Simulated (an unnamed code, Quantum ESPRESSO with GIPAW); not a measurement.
# From a shielding tensor to span, skew and asymmetry: 1H in LiHF2

A GIPAW calculation (PBEsol, plane-wave PAW, Quantum ESPRESSO with GIPAW in a patched development version; no macroscopic shape term) gives this shielding tensor, in ppm and Cartesian axes, for one H site of LiHF2 (atom 4; centred between two F; site symmetry 2/m):

```
     -3.387        0.000       14.998
      0.000       -9.615        0.000
     14.836        0.000       30.768
```

The cell is the C2/m form of a database entry, atoms relaxed, static and at 0 K.

Shifts follow from reference lines fitted to measured solids with this functional and these files. 1H: δ = (29.71 − σ) / 1.204, zero at TMS, fitted to 11 measured values, from Ca(BH4)2, Ca(OH)2, CsH2PO4, LiBH4, LiH, MgH2, NaH, NaOH and NH4H2PO4, with a scatter of 0.61 ppm r.m.s., with σ taken with the shape term of a sphere (7.0 ppm here). Kinds of site that fitted badly were split off after the misses were seen, so the scatter is that of the points kept.

**Task.** Find the isotropic shielding, the principal values, span and skew, and the reduced anisotropy and asymmetry, and turn them into shifts.

1. The isotropic value is a third of the trace: (-3.387 − 9.615 + 30.768) / 3 = 5.92 ppm.

2. Line positions depend to first order on the symmetric part alone, (σ + σᵀ)/2. The antisymmetric part, at most 0.08 ppm here, drops out. Less the isotropic value, the symmetric part is

```
     -9.309        0.000       14.917
      0.000      -15.537        0.000
     14.917        0.000       24.846
```

3. For this traceless matrix D, let p = tr(D²)/6 = 231.7 and q = det(D)/2 = 3525. With φ = arccos(q / p^(3/2)) / 3 = 0.69°, the eigenvalues are 2√p cos(φ + 120°·m): 30.44, -14.91 and -15.54. So σ11 = -9.62, σ22 = -8.98 and σ33 = 36.37 ppm.

4. Span Ω = σ33 − σ11 = 45.98 ppm. Skew κ = 3(σ_iso − σ22)/Ω = 0.97.

5. In the Haeberlen order, zz is the value farthest from σ_iso (36.37), yy the nearest (-8.98). The reduced anisotropy is σ_zz − σ_iso = 30.44 ppm and η = (σ_yy − σ_xx)/(σ_zz − σ_iso) = 0.02.

6. On the shift scale δ = (29.71 − σ − 6.97) / 1.204: δ_iso = 13.97 ppm, δ11 = 26.87, δ22 = 26.35, δ33 = -11.32 ppm. From the shielding alone, a static powder pattern of a rigid site has its edges at δ11 and δ33 and its peak at δ22; dipolar couplings among these abundant spins would blur it. The line's scatter, 0.61 ppm, is the least error to expect on δ_iso. The slope was fitted to isotropic values, so its use on principal values is an assumption. The sphere's term is a rough estimate taken as isotropic; its anisotropy can move the principal values by a few ppm, most in hexagonal and trigonal cells, where this build's susceptibility is unreliable.

Measured cost of this study's runs, whether or not they are used above (PBEsol, LiHF2, 4 atoms, k-mesh 6×6×4, cutoff 55 Ry), all on 4 MPI ranks of Intel Xeon Platinum 8488C (Sapphire Rapids), shared host:

| program | run | wall time |
| --- | --- | --- |
| Quantum ESPRESSO | SCF | 5.5 s |
| Quantum ESPRESSO's gipaw.x | NMR shieldings | 81 s |

Each time is that of one step. Some steps read the files of earlier runs, which need not all be listed here.

[Banner, clock, file and message-heading lines were taken out of the pw.x and gipaw.x logs.]

[Logs are printed without paths, hosts, clocks, repeated set-up lines and the standing remarks that a program may print on its own settings, such as how far it seeks lower states.]

[Hosts, paths, dates, database ids (printed as entryN), source tags and the programs' standing remarks are cut or masked in the printed files.]

[This study's Quantum ESPRESSO runs used a patched development version (8.0dev).]
